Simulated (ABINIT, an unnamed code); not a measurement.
## How the form of the self-energy moves the gap of MoS2 (P6_3/mmc)

Wanted: the gap of MoS2 (P6_3/mmc) under several approximations, with cost.

Method: PBEsol and many-body steps on it, plane waves, in ABINIT 10.8.3.

The database entry behind the starting cell differs from later determinations by our own check (about 0.3 % long), so it need not match the best structure at ambient conditions.

## Step 1: The structure

It takes space group P6_3/mmc (No. 194, hexagonal). The conventional cell has a = 3.169 Å, b = 3.169 Å, c = 12.324 Å, α = 90.00°, β = 90.00°, γ = 120.00°. Mo has 6 S at 2.41 Å nearest. Nearest to S lie 3 Mo at 2.41 Å. Farther neighbours and most contacts between anions are not listed.

The cell and positions come from the Crystallography Open Database and are kept as given unless a step says otherwise.

## Step 2: Empty states on the mesh, 3×3×1 mesh, 220 bands

This step: ABINIT 10.8.3; DFT, PBEsol, plane waves, norm-conserving pseudopotentials.

The sums over transitions need many empty states on a uniform mesh; this step solves for them.

File run.abi:

```
acell 3*1.0 Angstrom
rprim 
  3.169000000004 -0.000000000001 0.000000000000
  -1.584500000001 2.744434504597 0.000000000000
  0.000000000000 0.000000000000 12.324000000000
ntypat 2
znucl 42 16
natom 6
typat 1 1 2 2 2 2
xred 
  0.333333333333 0.666666666667 0.250000000000
  0.666666666667 0.333333333333 0.750000000000
  0.333333333333 0.666666666667 0.623000000000
  0.666666666667 0.333333333333 0.123000000000
  0.333333333333 0.666666666667 0.877000000000
  0.666666666667 0.333333333333 0.377000000000
pp_dirpath "pseudos"
pseudos "Mo.upf, S.upf"
ecut 36
ngkpt 3 3 1
nshiftk 1
shiftk 0 0 0
kptopt 1
chksymbreak 0
iscf -2
irdden 1
istwfk *1
nband 220
nbdbuf 20
tolwfr 1e-09
nstep 60
prtvol 0
indata_prefix "in"
outdata_prefix "out"
tmpdata_prefix "tmp"
```

Run with:

```sh
$ OMP_NUM_THREADS=1 mpirun -n 4 abinit run.abi > log
```

Numbers of over 12 decimals in the logs are rounded to 6 here.

Output:

```text
.Version 10.8.3 of ABINIT. v10.8.2 released Aug 2026.

 Symmetries : space group P6_3/m m c (#194); Bravais hP (primitive hexag.)
[... echo of the input left out ...]
== DATASET  1 ==================================================================
-   mpi_nproc: 4, omp_nthreads: 1 (-1 if OMP is not activated)
-    --> not optimal distribution: autoparal keyword recommended in input file <--

--- !DatasetInfo
iteration_state: {dtset: 1, }
dimensions: {natom: 6, nkpt: 3, mband: 220, nsppol: 1, nspinor: 1, nspden: 1, mpw: 7476, }
cutoff_energies: {ecut:  36.0, pawecutdg:  -1.0, }
[...]
2.79185    2.79185    2.80180    2.80753    2.80762    2.80762    2.85115    2.85115
   2.86057    2.86823    2.87780    2.87780    2.89120    2.89557    2.89558    2.92114
   2.92131    2.93614    2.93687    2.97053
 prteigrs : prtvol=0 or 1, do not print more k-points.

== END DATASET(S) ==============================================================
================================================================================

 -outvars: echo values of variables after computation  --------
            nband         220
             nkpt           3
          spgroup         194
 [... the other variables as echoed above ...]

 Calculation completed.
```

Wall time 74 s (4 MPI ranks of Arm Neoverse V2, shared host); peak memory 0.44 GiB.

This step gave:

- gap: 1.037 eV
- k of the valence top: 0, 0, 0
- k of the conduction bottom: 0.3333, 0.3333, 0
- least direct gap: 1.652 eV
- k points computed: 3
- lowest point of the top converged band, above the valence top: 67.2012 eV

On this mesh the gap is 1.037 eV.

The density comes from a self-consistent run that is not shown.

## Step 3: Screening, 3×3×1 mesh, 97 bands, screening to 114.3 eV

The RPA dielectric matrix is built and inverted for each q.

This step: RPA screening on PBEsol, plane waves, norm-conserving pseudopotentials.

Changes to run.abi since step 2:

```diff
@@ -24,10 +24,11 @@
 chksymbreak 0
-iscf -2
-irdden 1
 istwfk *1
-nband 220
-nbdbuf 20
-tolwfr 1e-09
-nstep 60
-prtvol 0
+occopt 1
+irdwfk 1
+optdriver 3
+nband 97
+ecuteps 4.2
+inclvkb 2
+awtr 1
+symchi 1
 indata_prefix "in"
```

Output:

```text
.Version 10.8.3 of ABINIT. v10.8.2 released Aug 2026.

 Symmetries : space group P6_3/m m c (#194); Bravais hP (primitive hexag.)
[... echo of the input left out ...]
== DATASET  1 ==================================================================
-   mpi_nproc: 4, omp_nthreads: 1 (-1 if OMP is not activated)

--- !DatasetInfo
iteration_state: {dtset: 1, }
dimensions: {natom: 6, nkpt: 3, mband: 97, nsppol: 1, nspinor: 1, nspden: 1, mpw: 7476, }
cutoff_energies: {ecut:  36.0, pawecutdg:  -1.0, }
electrons: {nelect:   5.20000000E+01, charge:   0.00000000E+00, occopt:   1.00000000E+00, tsmear:   1.00000000E-02, }

 SCREENING: Calculation of the susceptibility and dielectric matrices

 Based on a program developped by R.W. Godby, V. Olevano, G. Onida, and L. Reining.
 Incorporated in ABINIT by V. Olevano, G.-M. Rignanese, and M. Torrent.
.Using double precision arithmetic ; gwpc =  8

[... cell and pseudopotentials left out ...]
--------------------------------------------------------------------------------

 ==== K-mesh for the wavefunctions ====
 Number of points in the irreducible wedge :     3
[... list of points left out ...]
 Together with 24 symmetry operations and time-reversal symmetry
 yields     9 points in the full Brillouin Zone.

 ==== Q-mesh for the screening function ====
 Number of points in the irreducible wedge :     3
[... list of points left out ...]
 Together with 24 symmetry operations and time-reversal symmetry
 yields     9 points in the full Brillouin Zone.

 setmesh: FFT mesh size selected  =    20x   20x   90
          total number of points  =        36000

 vcoul_init : cutoff-mode = AUXILIARY_FUNCTION
 q-points for optical limit:   1
     1)      0.000010    0.000020    0.000030

- screening: taking advantage of time-reversal symmetry
- Maximum band index for partially occupied states nbvw = 26
- Remaining bands to be divided among processors   nbcw = 71
- Number of bands treated by each node ~17

 Number of electrons calculated from density =   52.0000; Expected =   52.0000
 average of density, n =  0.071892
 r_s =    1.4919
 omega_plasma =   25.8640 [eV]

 calculating chi0 at frequencies [eV] :
  1    0.000000E+00    0.000000E+00
  2    0.000000E+00    2.586399E+01

--------------------------------------------------------------------------------
  q-point number  1        q = ( 0.000000, 0.000000, 0.000000) [r.l.u.]
--------------------------------------------------------------------------------
[... chi0 elements left out ...]
 For q-point:  0.000010 0.000020 0.000030
  dielectric constant =  17.4533
  dielectric constant without local fields =  19.6388

  Average fulfillment of the sum rule on Im[epsilon] for q-point    1 :     67.33  [%]
[... wings left out ...]
  q-point number  2        q = ( 0.333333, 0.000000, 0.000000) [r.l.u.]
--------------------------------------------------------------------------------
[... chi0 elements left out ...]
  Average fulfillment of the sum rule on Im[epsilon] for q-point    2 :     62.28  [%]

 [... 1 further q-points ...]
```

Wall time 18 s (4 MPI ranks); peak memory 0.85 GiB.

Numbers from this step:

* ε∞ with local fields, on this mesh, along the program's q direction: 17.45
* the same without local fields: 19.64
* plasma frequency: 25.86 eV
* plane waves in the screening matrix: 291

Local fields lower ε∞ by 11 %. On a Γ-centred mesh this coarse the value itself is usually too large, while a short band sum pulls it down.

## Step 4: G0W0, Godby-Needs plasmon pole

The self-energy is evaluated for the states that the input lists, and the levels follow from it, in one-shot runs by the linearised quasiparticle equation.

This step: G0W0 on PBEsol, plane waves, norm-conserving pseudopotentials.

Changes to run.abi since step 3:

```diff
@@ -27,8 +27,17 @@
 irdwfk 1
-optdriver 3
+optdriver 4
 nband 97
+gwcalctyp 0
+ecutsigx 36
+symsigma 1
+nkptgw 2
+kptgw 
+  0.0000000000 0.0000000000 0.0000000000
+  0.3333333333 0.3333333333 0.0000000000
+bdgw 
+  25 28
+  25 28
 ecuteps 4.2
-inclvkb 2
-awtr 1
-symchi 1
+irdscr 1
+ppmodel 1
 indata_prefix "in"
```

Output:

```text
.Version 10.8.3 of ABINIT. v10.8.2 released Aug 2026.

 Symmetries : space group P6_3/m m c (#194); Bravais hP (primitive hexag.)
[... echo of the input left out ...]
== DATASET  1 ==================================================================
-   mpi_nproc: 4, omp_nthreads: 1 (-1 if OMP is not activated)

--- !DatasetInfo
iteration_state: {dtset: 1, }
dimensions: {natom: 6, nkpt: 3, mband: 97, nsppol: 1, nspinor: 1, nspden: 1, mpw: 7476, }
cutoff_energies: {ecut:  36.0, pawecutdg:  -1.0, }
electrons: {nelect:   5.20000000E+01, charge:   0.00000000E+00, occopt:   1.00000000E+00, tsmear:   1.00000000E-02, }

 SIGMA: Calculation of the GW corrections

 Based on a program developped by R.W. Godby, V. Olevano, G. Onida, and L. Reining.
 Incorporated in ABINIT by V. Olevano, G.-M. Rignanese, and M. Torrent.
.Using double precision arithmetic ; gwpc =  8

[... cell and pseudopotentials left out ...]
--------------------------------------------------------------------------------

 ==== K-mesh for the wavefunctions ====
 Number of points in the irreducible wedge :     3
[... list of points left out ...]
 Together with 24 symmetry operations and time-reversal symmetry
 yields     9 points in the full Brillouin Zone.

 ==== Q-mesh for screening function ====
 Number of points in the irreducible wedge :     3
[... list of points left out ...]
 Together with 24 symmetry operations and time-reversal symmetry
 yields     9 points in the full Brillouin Zone.

 vcoul_init : cutoff-mode = AUXILIARY_FUNCTION
 q-points for optical limit:   1
     1)      0.000010    0.000020    0.000030
 setmesh: FFT mesh size selected  =    32x   32x  128
          total number of points  =       131072

 Number of electrons calculated from density =   52.0000; Expected =   52.0000
 average of density, n =  0.071892
 r_s =    1.4919
 omega_plasma =   25.8640 [eV]

 === KS Band Gaps ===
  >>>> For spin  1
   Minimum direct gap =   1.6518 [eV], located at k-point      :   0.3333  0.3333  0.0000
   Fundamental gap    =   1.0368 [eV], Top of valence bands at :   0.0000  0.0000  0.0000
                                       Bottom of conduction at :   0.3333  0.3333  0.0000
 SIGMA fundamental parameters:
 PLASMON POLE MODEL  1
 number of plane-waves for SigmaX                 7437
 number of plane-waves for SigmaC and W            291
 number of plane-waves for wavefunctions          7437
 number of bands                                    97
 number of independent spin polarizations            1
 number of spinorial components                      1
 number of k-points in IBZ                           3
 number of q-points in IBZ                           3
 number of symmetry operations                      24
 number of k-points in BZ                            9
 number of q-points in BZ                            9
 number of frequencies for dSigma/dE                 9
 frequency step for dSigma/dE [eV]                0.25
 number of omega for Sigma on real axis              0
 max omega for Sigma on real axis  [eV]           0.00
 zcut for avoiding poles [eV]                     0.10

 EPSILON^-1 parameters (SCR file):
 dimension of the eps^-1 matrix on file            291
 dimension of the eps^-1 matrix used               291
 number of plane-waves for wavefunctions          7437
 number of bands                                    97
 number of q-points in IBZ                           3
 number of frequencies                               2
 number of real frequencies                          1
 number of imag frequencies                          1

 matrix elements of self-energy operator (all in [eV])

 Perturbative Calculation

--- !SelfEnergy_ee
iteration_state: {dtset: 1, }
kpoint     : [   0.000,    0.000,    0.000, ]
spin       : 1
KS_gap     :    2.094
QP_gap     :    2.556
Delta_QP_KS:    0.462
data: !SigmaeeData |
     Band     E0 <VxcDFT>   SigX SigC(E0)      Z dSigC/dE  Sig(E)    E-E0       E
       25   7.228 -13.594 -16.570   2.831   0.778  -0.286 -13.706  -0.113   7.115
       26   8.399 -16.270 -17.350   1.642   0.775  -0.290 -15.835   0.436   8.834
       27  10.493 -15.558 -10.907  -3.499   0.779  -0.284 -14.661   0.897  11.390
       28  10.493 -15.558 -10.907  -3.499   0.779  -0.284 -14.661   0.897  11.390

--- !SelfEnergy_ee
iteration_state: {dtset: 1, }
kpoint     : [   0.333,    0.333,    0.000, ]
spin       : 1
KS_gap     :    1.652
QP_gap     :    2.307
Delta_QP_KS:    0.655
data: !SigmaeeData |
     Band     E0 <VxcDFT>   SigX SigC(E0)      Z dSigC/dE  Sig(E)    E-E0       E
       25   7.612 -16.134 -17.417   1.880   0.777  -0.287 -15.670   0.464   8.076
       26   7.784 -16.488 -17.740   1.882   0.776  -0.289 -16.000   0.488   8.272
       27   9.435 -17.535 -12.657  -3.401   0.774  -0.291 -16.391   1.144  10.579
       28   9.435 -17.535 -12.657  -3.401   0.774  -0.291 -16.391   1.144  10.579

== END DATASET(S) ==============================================================
================================================================================

 -outvars: echo values of variables after computation  --------
           etotal      0.0000000000E+00
            nband          97
             nkpt           3
          spgroup         194
 [... the other variables as echoed above ...]

 Calculation completed.
```

The job ended after 7.2 s (4 MPI ranks; peak memory 0.66 GiB; 28 s of CPU time).

Numbers from this step:

- G0W0 gap on the points computed: 1.745 eV
- starting gap on the mesh: 1.037 eV
- k of the valence top: 0, 0, 0
- k of the conduction bottom: 0.3333, 0.3333, 0
- Z at the valence top: 0.775
- Z at the conduction bottom: 0.774
- least direct G0W0 gap on the computed points: 2.307 eV

The gap on the mesh goes from 1.04 eV to 1.75 eV, a correction of +0.71 eV.

(Part 1 of 2 ends here.)

[Paths, hosts, dates, memory and timing lines, banners, echoed tables and standing remarks are left out of the program output.]

[Logs are printed without paths, hosts, clocks, repeated set-up lines and the standing remarks that a program may print on its own settings, such as how far it seeks lower states.]

[Runs of the session that timed out or met a known fault of the program may be left out.]

[Hosts, paths, dates, database ids (printed as entryN), source tags and the programs' standing remarks are cut or masked in the printed files.]

[G0W0 gaps are taken among the corrected bands and points alone; a level outside them can change the order at an edge.]

[Where the unnamed code stands beside ABINIT at settings called matched, ABINIT's density can come from a denser mesh and the files from another edition; pairs whose starting gaps differed by over 0.03 eV were left out, so agreement reads better than it is.]
